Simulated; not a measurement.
## Cu_Ca (0) in a 54-atom cell of CaO (Fm-3m)

Wanted: the geometry of Cu_Ca at charge 0 in CaO (Fm-3m), and the states that it brings. We take a cell of 54 host atoms with 1 Ca taken out and 1 Cu put in.

Method: plane-wave PAW DFT, r2SCAN; relaxation and single points of a defect supercell.

## 1. Set-up

The cell holds 54 atoms: 26 Ca, 27 O and 1 Cu. Its edges and angles: a = 10.173 Å, b = 10.173 Å, c = 10.173 Å, α = 60.0°, β = 60.0°, γ = 60.0°. It derives from CaO (space group Fm-3m). Nearest the centre at fractional (0.667, 0.667, 0.333): Cu51 at 0.00 Å, O28 at 2.40 Å, O44 at 2.40 Å, O32 at 2.40 Å, O34 at 2.40 Å, O46 at 2.40 Å, O50 at 2.40 Å, Ca21 at 3.39 Å.

Screening for the image-charge correction: ε∞ = 3.85, ε0 = 16.67, computed on the host (DFPT, PBEsol, on the r2SCAN cell), and a cell off the functional's own equilibrium shifts the ionic part.

The cell's shortest repeat is 10.2 Å.

The total moment is held at 1 μB.

## 2. Relaxation, r2SCAN

Random displacements of about 0.05 Å break the site symmetry at the start, so that the relaxation can reach a distorted minimum if there is one. Forces are taken at one point at (¼, ¼, ¼). The electron count is odd, so at least one spin is unpaired; this run locks the moment at 1 μB.

The input, q0_M1.relax/input.yaml:

```yaml
crystal:
  lattice:
    - [0.0, 7.19307716, 7.19307716]
    - [7.19307716, 0.0, 7.19307716]
    - [7.19307716, 7.19307716, 0.0]
  atoms:
    - { symbol: Ca, position: [0.0, 0.0, 0.0] }
    - { symbol: O, position: [0.16666667, 0.16666667, 0.16666667] }
    - { symbol: Ca, position: [0.0, 0.0, 0.33333333] }
    - { symbol: O, position: [0.16666667, 0.16666667, 0.5] }
    - { symbol: Ca, position: [0.0, 0.0, 0.66666667] }
    - { symbol: O, position: [0.16666667, 0.16666667, 0.83333333] }
    - { symbol: Ca, position: [0.0, 0.33333333, 0.0] }
    - { symbol: O, position: [0.16666667, 0.5, 0.16666667] }
    - { symbol: Ca, position: [0.0, 0.33333333, 0.33333333] }
    - { symbol: O, position: [0.16666667, 0.5, 0.5] }
    - { symbol: Ca, position: [0.0, 0.33333333, 0.66666667] }
    - { symbol: O, position: [0.16666667, 0.5, 0.83333333] }
    - { symbol: Ca, position: [0.0, 0.66666667, 0.0] }
    - { symbol: O, position: [0.16666667, 0.83333333, 0.16666667] }
    - { symbol: Ca, position: [0.0, 0.66666667, 0.33333333] }
    - { symbol: O, position: [0.16666667, 0.83333333, 0.5] }
    - { symbol: Ca, position: [0.0, 0.66666667, 0.66666667] }
    - { symbol: O, position: [0.16666667, 0.83333333, 0.83333333] }
    - { symbol: Ca, position: [0.33333333, 0.0, 0.0] }
    - { symbol: O, position: [0.5, 0.16666667, 0.16666667] }
    - { symbol: Ca, position: [0.33333333, 0.0, 0.33333333] }
    - { symbol: O, position: [0.5, 0.16666667, 0.5] }
    - { symbol: Ca, position: [0.33333333, 0.0, 0.66666667] }
    - { symbol: O, position: [0.5, 0.16666667, 0.83333333] }
    - { symbol: Ca, position: [0.33333333, 0.33333333, 0.0] }
    - { symbol: O, position: [0.5, 0.5, 0.16666667] }
    - { symbol: Ca, position: [0.33333333, 0.33333333, 0.33333333] }
    - { symbol: O, position: [0.5, 0.5, 0.5] }
    - { symbol: Ca, position: [0.33333333, 0.33333333, 0.66666667] }
    - { symbol: O, position: [0.5, 0.5, 0.83333333] }
    - { symbol: Ca, position: [0.33333333, 0.66666667, 0.0] }
    - { symbol: O, position: [0.5, 0.83333333, 0.16666667] }
    - { symbol: Ca, position: [0.33333333, 0.66666667, 0.33333333] }
    - { symbol: O, position: [0.5, 0.83333333, 0.5] }
    - { symbol: Ca, position: [0.33333333, 0.66666667, 0.66666667] }
    - { symbol: O, position: [0.5, 0.83333333, 0.83333333] }
    - { symbol: Ca, position: [0.66666667, 0.0, 0.0] }
    - { symbol: O, position: [0.83333333, 0.16666667, 0.16666667] }
    - { symbol: Ca, position: [0.66666667, 0.0, 0.33333333] }
    - { symbol: O, position: [0.83333333, 0.16666667, 0.5] }
    - { symbol: Ca, position: [0.66666667, 0.0, 0.66666667] }
    - { symbol: O, position: [0.83333333, 0.16666667, 0.83333333] }
    - { symbol: Ca, position: [0.66666667, 0.33333333, 0.0] }
    - { symbol: O, position: [0.83333333, 0.5, 0.16666667] }
    - { symbol: Ca, position: [0.66666667, 0.33333333, 0.33333333] }
    - { symbol: O, position: [0.83333333, 0.5, 0.5] }
    - { symbol: Ca, position: [0.66666667, 0.33333333, 0.66666667] }
    - { symbol: O, position: [0.83333333, 0.5, 0.83333333] }
    - { symbol: Ca, position: [0.66666667, 0.66666667, 0.0] }
    - { symbol: O, position: [0.83333333, 0.83333333, 0.16666667] }
    - { symbol: Cu, position: [0.66666667, 0.66666667, 0.33333333], spin: 1.0 }
    - { symbol: O, position: [0.83333333, 0.83333333, 0.5] }
    - { symbol: Ca, position: [0.66666667, 0.66666667, 0.66666667] }
    - { symbol: O, position: [0.83333333, 0.83333333, 0.83333333] }
  host:
    repeats: [3, 3, 3]
    atoms:
      - { symbol: Ca, position: [0.0, 0.0, 0.0] }
      - { symbol: O, position: [0.5, 0.5, 0.5] }
basis:
  ecutwfc: 500
  xc_grid: 2
hamiltonian:
  xc: r2scan
  pseudopotentials: { kind: paw, paw: { folder: soft_1 } }
kpoints:
  mp_grid: { grid: [1, 1, 1], shift: [0.25, 0.25, 0.25] }
magnetization:
  spin_polarized: true
  initial_magnetization: 1
  spin_locking: { lock_magnetization: hard }
scf:
  occupations: { method: fixed }
  max_iter: 100
output:
  forces: true
  charged_corrections:
    epsilon: 3.85
    static_epsilon: 16.67
    defect_position: [0.666667, 0.666667, 0.333333]
relax:
  f_tol: 0.02
  max_steps: 80
  random_displacement: { amplitude: 0.05, seed: 3158 }
checkpoint:
  write: "../q0_M1.relax.run"
  compress: false
  write_wavefunctions: true
  write_every: 100000
```

Command:

```
$ dft run input.yaml --threads 8 --pin off --max-ram 15073MiB --backend cpu --events-out ev --progress --plain --runs-dir out
```

Numbers of over 12 decimals in the logs are rounded to 6 here.

Output:

```text
[... repeated set-up lines and file paths are left out, and long positions are rounded to six places ...]
Warning: This run holds its total moment fixed (magnetization.spin_locking.lock_magnetization: hard) and mixes its density by anderson or broyden (scf.mixing.algorithm, typed or taken by auto). [...]
Engine: dft, aarch64-unknown-linux-gnu
Pseudopotentials: kind: paw
Pseudopotential: Ca, paw, valence charge 10, recommended cutoff 500 eV (meta_gga), soft_1/Ca.paw
Pseudopotential: O, paw, valence charge 6, recommended cutoff 500 eV (meta_gga), soft_1/O.paw
Pseudopotential: Cu, paw, valence charge 19, recommended cutoff 500 eV (meta_gga), soft_1/Cu.paw
Functional definition: r2SCAN
  parameter k0 = 0.174
  parameter k1 = 0.065
  parameter a1 = 4.9479
  exchange = r2scan_x(k0 = k0, k1 = k1, a1 = a1)
  correlation = r2scan_c
Crystal: 54 atoms, lattice volume = 744.345 Å³
Basis set: ecut = 500 eV, 18883 PW (Γ), exchange–correlation on 150×150×150 points (8 copies of the dense FFT grid, shifted against one another)
Bands: 275, of which v1, the nominal top of the filled ones, is band 221 counted from 1 (220 counted from 0)
Symmetry: 1 space group operations
k-points: 1
Non-local potential: Ca, projectors of the file, l = 0: 3, l = 1: 2, l = 2: 2
Non-local potential: O, projectors of the file, l = 0: 2, l = 1: 2, l = 2: 1
Non-local potential: Cu, projectors of the file, l = 0: 3, l = 1: 2, l = 2: 3, l = 3: 1
PAW form: soft (Blöchl's): semilocal exchange-correlation on the pseudo side does not see the compensation charge
PAW frozen core: Ca, regenerated for the run's functional (the file was generated under x = pbe(κ = 0.804, μ = 0.219515), c = pbe(β = 0.066725))
PAW frozen core: O, regenerated for the run's functional (the file was generated under x = pbe(κ = 0.804, μ = 0.219515), c = pbe(β = 0.066725))
PAW frozen core: Cu, regenerated for the run's functional (the file was generated under x = pbe(κ = 0.804, μ = 0.219515), c = pbe(β = 0.066725))
PAW one-centre angular grid: Ca, 302 points (default); XC on 160 Gauss nodes
PAW one-centre angular grid: O, 302 points (default); XC on 160 Gauss nodes
PAW one-centre angular grid: Cu, 590 points (default); XC on 160 Gauss nodes
Initial density: superposition of atomic densities (chi_scale 0.1, normalization cell, long waves kept (reshape's long-wave potential 0.31 eV rms))
Starting moments: Σ|m| = 1 μB on 1 of 54 sites
Initial wavefunctions: pseudopotential atomic-orbital guess
Functional: x = r2scan, c = r2scan; τ floored in thin density (d = 2e-4 eV/Å³)
SCF iter   1: F=—  HF=-69492.373676 eV  |F-HF|=—  |Δ(HF+E_count)|=         —  Δρ=2.06e-1 (↑2.06e-1 ↓1.70e-1)  dr2=1.27e3  dr2_τ=1.46e0  dr2_m=2.36e0  M=1.000 μB ∫|m|=1.026 μB  β_m=1.20  ethr=3.10e-3  ⟨swp⟩=8.0  Hψ=2946  notcnv=0  defer=98
preconditioner: auto → Resta (q_TF=auto, 2.500 Å⁻¹)  ε∞=3.2  [insulator: Δε(μ)=0.038 eV  Ē_g=17.906 eV  n_scr=180 (ndim 8)  ℏωp=26.6 eV  f_vac=0.000  ε∞_Penn≈3.2]
spin=Collinear: Resta preconditioning applied to the charge; magnetization (m = ρ↑ − ρ↓) channel mixes plain (no charge-response kernel on spin).
SCF iter   2: F=—  HF=-69525.769687 eV  |F-HF|=—  |Δ(HF+E_count)|=    3.34e1  Δρ=9.51e-2 (↑9.51e-2 ↓8.98e-2)  dr2=1.80e2  dr2_τ=2.13e0  dr2_m=1.35e-1  M=1.000 μB ∫|m|=1.117 μB  β_m=1.20  ethr=3.10e-3  ⟨swp⟩=7.5  Hψ=3158  notcnv=0  defer=106  κ⁻¹=1.0e0(r=1)
SCF iter   3: F=—  HF=-69463.231252 eV  |F-HF|=—  |Δ(HF+E_count)|=    6.25e1  Δρ=6.12e-2 (↑6.12e-2 ↓6.00e-2)  dr2=7.89e1  dr2_τ=1.46e-1  dr2_m=1.43e-2  M=1.000 μB ∫|m|=1.149 μB  β_m=1.20  ethr=3.10e-3  ⟨swp⟩=5.5  Hψ=1999  notcnv=0  defer=104  κ⁻¹=2.3e-3(r=2)
SCF iter   4: F=—  HF=-69442.173830 eV  |F-HF|=—  |Δ(HF+E_count)|=    2.11e1  Δρ=1.68e-2 (↑1.68e-2 ↓1.52e-2)  dr2=4.23e0  dr2_τ=1.03e-1  dr2_m=8.28e-1  M=1.000 μB ∫|m|=1.330 μB  β_m=1.20  ethr=3.10e-3  ⟨swp⟩=6.5  Hψ=1611  notcnv=0  defer=102  κ⁻¹=1.2e-3(r=3)
SCF iter   5: F=—  HF=-69442.573960 eV  |F-HF|=—  |Δ(HF+E_count)|=   4.00e-1  Δρ=8.77e-3 (↑8.77e-3 ↓8.56e-3)  dr2=2.10e0  dr2_τ=3.24e-2  dr2_m=2.25e-2  M=1.000 μB ∫|m|=1.281 μB  β_m=1.20  ethr=9.60e-4  ⟨swp⟩=2.5  Hψ=1042  notcnv=0  defer=104  κ⁻¹=2.6e-4(r=4)
SCF iter   6: F=—  HF=-69442.477156 eV  |F-HF|=—  |Δ(HF+E_count)|=   9.68e-2  Δρ=4.94e-3 (↑4.78e-3 ↓4.94e-3)  dr2=4.24e-1  dr2_τ=7.85e-3  dr2_m=3.96e-2  M=1.000 μB ∫|m|=1.233 μB  β_m=1.20  ethr=4.75e-4  ⟨swp⟩=4.0  Hψ=1050  notcnv=0  defer=105  κ⁻¹=5.7e-5(r=5)
SCF iter   7: F=—  HF=-69442.844371 eV  |F-HF|=—  |Δ(HF+E_count)|=   3.67e-1  Δρ=8.17e-3 (↑3.30e-3 ↓8.17e-3)  dr2=6.76e-1  dr2_τ=1.91e-3  dr2_m=5.11e-2  M=1.000 μB ∫|m|=1.222 μB  β_m=1.20  ethr=9.62e-5  ⟨swp⟩=4.5  Hψ=996  notcnv=0  defer=104  κ⁻¹=2.7e-5(r=6)
SCF iter   8: F=—  HF=-69442.823605 eV  |F-HF|=—  |Δ(HF+E_count)|=   2.08e-2  Δρ=3.74e-3 (↑2.76e-3 ↓3.74e-3)  dr2=2.29e-1  dr2_τ=9.97e-4  dr2_m=3.00e-3  M=1.000 μB ∫|m|=1.193 μB  β_m=1.20  ethr=9.62e-5  ⟨swp⟩=2.5  Hψ=968  notcnv=0  defer=105  κ⁻¹=3.8e-6(r=7)
SCF iter   9: F=—  HF=-69442.887332 eV  |F-HF|=—  |Δ(HF+E_count)|=   6.37e-2  Δρ=1.20e-3 (↑1.20e-3 ↓1.07e-3)  dr2=2.33e-2  dr2_τ=5.05e-4  dr2_m=9.72e-4  M=1.000 μB ∫|m|=1.165 μB  β_m=1.20  ethr=5.19e-5  ⟨swp⟩=3.5  Hψ=977  notcnv=0  defer=105  κ⁻¹=5.7e-7(r=8)
SCF iter  10: F=—  HF=-69442.889540 eV  |F-HF|=—  |Δ(HF+E_count)|=   2.21e-3  Δρ=1.02e-3 (↑6.39e-4 ↓1.02e-3)  dr2=1.22e-2  dr2_τ=5.97e-5  dr2_m=4.79e-4  M=1.000 μB ∫|m|=1.169 μB  β_m=1.20  ethr=5.27e-6  ⟨swp⟩=3.5  Hψ=1050  notcnv=0  defer=105  κ⁻¹=9.7e-6(r=8)
SCF iter  11: F=—  HF=-69442.888327 eV  |F-HF|=—  |Δ(HF+E_count)|=   1.21e-3  Δρ=5.10e-4 (↑4.03e-4 ↓5.10e-4)  dr2=2.11e-3  dr2_τ=2.01e-5  dr2_m=3.78e-5  M=1.000 μB ∫|m|=1.168 μB  β_m=1.20  ethr=2.76e-6  ⟨swp⟩=2.5  Hψ=901  notcnv=0  defer=105  κ⁻¹=4.8e-6(r=8)
SCF iter  12: F=—  HF=-69442.891903 eV  |F-HF|=—  |Δ(HF+E_count)|=   3.58e-3  Δρ=3.35e-4 (↑2.56e-4 ↓3.35e-4)  dr2=8.83e-4  dr2_τ=8.49e-6  dr2_m=3.03e-5  M=1.000 μB ∫|m|=1.168 μB  β_m=1.20  ethr=4.78e-7  ⟨swp⟩=3.0  Hψ=1032  notcnv=0  defer=105  κ⁻¹=7.0e-5(r=8)
SCF iter  13: F=—  HF=-69442.892882 eV  |F-HF|=—  |Δ(HF+E_count)|=   9.79e-4  Δρ=2.50e-4 (↑1.50e-4 ↓2.50e-4)  dr2=7.65e-4  dr2_τ=3.72e-6  dr2_m=3.78e-5  M=1.000 μB ∫|m|=1.167 μB  β_m=1.20  ethr=2.00e-7  ⟨swp⟩=3.0  Hψ=1067  notcnv=0  defer=105  κ⁻¹=3.1e-5(r=8)
SCF iter  14: F=—  HF=-69442.892812 eV  |F-HF|=—  |Δ(HF+E_count)|=   7.01e-5  Δρ=7.64e-5 (↑4.23e-5 ↓7.64e-5)  dr2=6.28e-5  dr2_τ=8.93e-7  dr2_m=4.72e-6  M=1.000 μB ∫|m|=1.168 μB  β_m=1.20  ethr=1.74e-7  ⟨swp⟩=2.0  Hψ=897  notcnv=0  defer=105  κ⁻¹=2.5e-5(r=8)
[...]
relax step   6: F+E_penalty+E_count = -69443.76145098 eV  Δ(F+E_penalty+E_count) = -1.724e-2 eV  max|allowed force component| = 6.505e-2 eV/Å  Δτ_max = 0.0789 Å  (7 SCF iters, dr2 threshold 1.22e-5 eV, accepted)
relax step   7: F+E_penalty+E_count = -69443.76436889 eV  Δ(F+E_penalty+E_count) = -2.918e-3 eV  max|allowed force component| = 2.743e-2 eV/Å  Δτ_max = 0.0244 Å  (8 SCF iters, dr2 threshold 5.06e-7 eV, accepted)
SCF iter   1: F=—  HF=-69443.762548 eV  |F-HF|=—  |Δ(HF+E_count)|=         —  Δρ=3.52e-4 (↑2.09e-4 ↓3.52e-4)  dr2=1.08e-3  dr2_τ=3.82e-3  dr2_m=1.05e-4  M=1.000 μB ∫|m|=1.141 μB  β_m=1.20  ethr=2.52e-6  ⟨swp⟩=5.0  Hψ=996  notcnv=0  defer=105
SCF iter   2: F=—  HF=-69443.763298 eV  |F-HF|=—  |Δ(HF+E_count)|=   7.50e-4  Δρ=1.79e-4 (↑1.79e-4 ↓1.72e-4)  dr2=4.65e-4  dr2_τ=1.25e-5  dr2_m=6.94e-7  M=1.000 μB ∫|m|=1.141 μB  β_m=1.20  ethr=2.45e-7  ⟨swp⟩=2.0  Hψ=1035  notcnv=0  defer=105  κ⁻¹=1.0e0(r=1)
SCF iter   3: F=—  HF=-69443.763339 eV  |F-HF|=—  |Δ(HF+E_count)|=   4.12e-5  Δρ=1.16e-4 (↑1.13e-4 ↓1.16e-4)  dr2=1.97e-4  dr2_τ=4.89e-6  dr2_m=3.07e-7  M=1.000 μB ∫|m|=1.141 μB  β_m=1.20  ethr=1.06e-7  ⟨swp⟩=2.0  Hψ=678  notcnv=0  defer=94  κ⁻¹=1.6e-2(r=2)
SCF iter   4: F=—  HF=-69443.763381 eV  |F-HF|=—  |Δ(HF+E_count)|=   4.17e-5  Δρ=3.00e-5 (↑3.00e-5 ↓2.93e-5)  dr2=1.82e-5  dr2_τ=3.84e-7  dr2_m=4.28e-7  M=1.000 μB ∫|m|=1.141 μB  β_m=1.20  ethr=4.48e-8  ⟨swp⟩=2.0  Hψ=897  notcnv=0  defer=94  κ⁻¹=2.1e-3(r=3)
SCF iter   5: F=—  HF=-69443.764820 eV  |F-HF|=—  |Δ(HF+E_count)|=   1.44e-3  Δρ=1.48e-5 (↑1.38e-5 ↓1.48e-5)  dr2=4.26e-6  dr2_τ=7.72e-8  dr2_m=1.37e-7  M=1.000 μB ∫|m|=1.141 μB  β_m=1.20  ethr=4.12e-9  ⟨swp⟩=2.0  Hψ=897  notcnv=0  defer=94  κ⁻¹=8.7e-4(r=4)
SCF iter   6: F=—  HF=-69443.764821 eV  |F-HF|=—  |Δ(HF+E_count)|=   6.91e-7  Δρ=8.89e-6 (↑8.89e-6 ↓8.89e-6)  dr2=1.34e-6  dr2_τ=3.25e-8  dr2_m=3.62e-9  M=1.000 μB ∫|m|=1.141 μB  β_m=1.20  ethr=9.67e-10  ⟨swp⟩=2.0  Hψ=897  notcnv=0  defer=94  κ⁻¹=1.5e-4(r=5)
SCF iter   7: F=—  HF=-69443.764821 eV  |F-HF|=—  |Δ(HF+E_count)|=   5.49e-7  Δρ=4.05e-6 (↑3.71e-6 ↓4.05e-6)  dr2=1.61e-7  dr2_τ=6.49e-9  dr2_m=2.41e-9  M=1.000 μB ∫|m|=1.141 μB  β_m=1.20  ethr=3.04e-10  ⟨swp⟩=2.0  Hψ=867  notcnv=0  defer=94  κ⁻¹=3.0e-5(r=6)
SCF iter   8: F=-69443.764821 eV  HF=-69443.764821 eV  |F-HF|=3.52e-8  |Δ(HF+E_count)|=   1.14e-7  Δρ=2.34e-6 (↑2.20e-6 ↓2.34e-6)  dr2=5.20e-8  dr2_τ=1.88e-9  dr2_m=4.72e-10  M=1.000 μB ∫|m|=1.141 μB  ethr=2.27e-11  ⟨swp⟩=3.0  Hψ=1440  notcnv=0
SCF 8 converged in 8 iterations: F = -69443.764821 eV  dr2 = 5.20e-8
relax step   8: F+E_penalty+E_count = -69443.76482121 eV  Δ(F+E_penalty+E_count) = -4.523e-4 eV  max|allowed force component| = 1.021e-2 eV/Å  Δτ_max = 0.0111 Å  (8 SCF iters, accepted)
NSCF: frozen V_eff on 1 k-points
the band table was solved once a step of the walk had ended and its energy, with any forces and stress, was formed, with the checks that follow a solve (2499 applications of the Hamiltonian). They found nothing against the state; [...]
iter 1 solved again at ethr=1.18e-11 eV; its pass at ethr=3.10e-3 eV (dr2=5.19e-8 eV) is discarded
SCF iter   1: F=—  HF=-69443.764821 eV  |F-HF|=—  |Δ(HF+E_count)|=         —  Δρ=2.34e-6 (↑2.20e-6 ↓2.34e-6)  dr2=5.20e-8  dr2_τ=1.88e-9  dr2_m=4.72e-10  M=1.000 μB ∫|m|=1.141 μB  β_m=1.20  ethr=1.18e-11  ⟨swp⟩=1.0  Hψ=1532  notcnv=0
SCF iter   2: F=-69443.764821 eV  HF=-69443.764821 eV  |F-HF|=2.56e-8  |Δ(HF+E_count)|=   1.64e-8  Δρ=1.70e-6 (↑1.63e-6 ↓1.70e-6)  dr2=2.79e-8  dr2_τ=1.00e-9  dr2_m=8.39e-11  M=1.000 μB ∫|m|=1.141 μB  ethr=1.18e-11  ⟨swp⟩=3.0  Hψ=1136  notcnv=0
SCF 9 converged in 2 iterations: F = -69443.764821 eV  dr2 = 2.79e-8
NSCF: frozen V_eff on 1 k-points
the band table was solved once a step of the walk had ended and its energy, with any forces and stress, was formed, with the checks that follow a solve (1742 applications of the Hamiltonian). They found nothing against the state; [...]
SCF converged after 2 iterations
Stability not checked: this state was not tested for a lower state beside it, because the mixer in use, unlike msr1, does not test its closes by its own steps (another_mixer; see scf.mixing.algorithm and scf.lower_state_search)
Magnetization: 1.0000 μB (221.0000 up, 220.0000 down)
Absolute magnetization: 1.1371 μB (∫|ρ↑−ρ↓|, with the PAW one-centre terms)
Spin contamination: 0.0022 ħ² per cell (⟨S²⟩ above its minimum at these occupations)
Per-site moments (μB) at R_I (Å): [(0.00134917, 0.977339), (-0.000160837, 0.986728), (-9.426434215296125e-6, 0.987592), [... 51 left out ...]
Free energy (F): -69443.764821 eV
Harris-Foulkes:  -69443.764821 eV  (|F-HF|=2.56e-8)
Internal energy: -69443.764821 eV  (E = F + TS)
E sigma→0 (E₀):  -69443.764821 eV
Fermi energy:    8.031977 (↑ 7.612265, ↓ 8.031977) eV
--- Per-component energies (eV) ---
  E_band       = -3485.941331
  E_kinetic    = 11509.464776
  E_local      = -29863.164209  (includes V_loc(G=0)·N_el)
  E_nonlocal   = 4622.855437
  E_hartree    = 10586.472165
  E_xc         = -5333.840253
  E_vxc        = -7598.003280  (∫ρ·V_xc dr)
  E_paw        = -28921.595214  (= ΣΔE_a)
  E_vpaw       = -3797.263762  (= ΣTr[D̂ρ^β])
  E_aug_tail   = 0.007675  (compensation charges beyond the density's cutoff)
  E_vtau       = 467.217473  (kinetic-family band-sum trace: ∫τ·v_τ [+ j·A + Jᵃ·Aᵃ] dr)
  E_ewald      = -32037.064377
  E_core_change = -6.900821  (= ΣΔE_core)
  E_smearing   = -0.000000  (= −TS)
  E_closure    = -0.000000  (closes the sum)
  Σ components = -69443.764821   (vs F -69443.764821, Δ=0.00e0)
--- Forces (eV/Å), atoms counted from 1 ---
  atom   1  Ca    -0.00004388    -0.00057022    -0.00324095
  atom   2  O      0.00019542    -0.00065632    -0.00191845
  [... 25 atoms left out ...]
  atom  28  O      0.00168936    -0.00085413    -0.00755965
  [... 3 atoms left out ...]
  atom  32  O      0.00189340     0.00562149    -0.00280449
  atom  33  Ca     0.00116871    -0.00280677     0.00398886
  atom  34  O      0.00304193    -0.00080892     0.00030521
  atom  35  Ca     0.00132791     0.00008885    -0.00103370
  [... 8 atoms left out ...]
  atom  44  O     -0.00628478     0.00058158     0.00082493
  atom  45  Ca     0.00061318     0.00128379    -0.00243586
  atom  46  O      0.00092188    -0.00552762    -0.00472212
  [... 3 atoms left out ...]
  atom  50  O      0.00206093    -0.00155370     0.00152561
  atom  51  Cu    -0.00009448    -0.00255375     0.00599399
  [... 3 atoms left out ...]
  max |Σ_I F_I| component: 2.26e-2 eV/Å
--- Band table (eV) ---
  k-point 0 ↑: bands = ["-108.2917", "-65.0221", "-63.6454", "-63.6125", [... 267 left out ...] "15.7381", "15.8042", "15.8085", "15.8112"]
  k-point 0 ↓: bands = ["-107.1270", "-63.0328", "-62.9559", "-62.9494", [... 267 left out ...] "15.7453", "15.8097", "15.8101", "15.8156"]
--- Relaxed structure (8 steps of the walk, 7 accepted, 0 SCFs on fresh bases) ---
  F+E_penalty+E_count = -69443.76482121 eV   max|allowed force component| = 1.021e-2 eV/Å
  atoms:
    - { symbol: Ca, position: [0.001212, 0.001725, -0.001532] }
    - { symbol: O, position: [0.166032, 0.166848, 0.166292] }
    [... 25 atoms left out ...]
    - { symbol: O, position: [0.522396, 0.522777, 0.477331] }
    [... 3 atoms left out ...]
    - { symbol: O, position: [0.495397, 0.837452, 0.162512] }
    - { symbol: Ca, position: [0.336739, 0.669678, 0.330428] }
    - { symbol: O, position: [0.496112, 0.836798, 0.503771] }
    - { symbol: Ca, position: [0.336783, 0.669601, 0.662907] }
    [... 8 atoms left out ...]
    - { symbol: O, position: [0.836138, 0.496671, 0.163332] }
    - { symbol: Ca, position: [0.669074, 0.337254, 0.330520] }
    - { symbol: O, position: [0.836929, 0.496063, 0.504305] }
    [... 3 atoms left out ...]
    - { symbol: O, position: [0.810206, 0.810566, 0.189582] }
    - { symbol: Cu, position: [0.666434, 0.666380, 0.333609] }
    [... 3 atoms left out ...]
```

Run time: 2.7 min. Hardware: 8 threads of Arm Neoverse V2, shared host; peak memory 3.4 GiB.

(Continued in part 2 of 2.)

[Logs are printed without paths, hosts, clocks, repeated set-up lines and the standing remarks that a program may print on its own settings, such as how far it seeks lower states.]

[Hosts, paths, dates, database ids (printed as entryN), source tags and the programs' standing remarks are cut or masked in the printed files.]

[A defect's name tells the site on which it was built; relaxed atoms can leave that site.]

[For some hosts the program warned that the k-mesh of the response run may be too coarse for force constants and the static dielectric constant; such warnings are not shown here.]
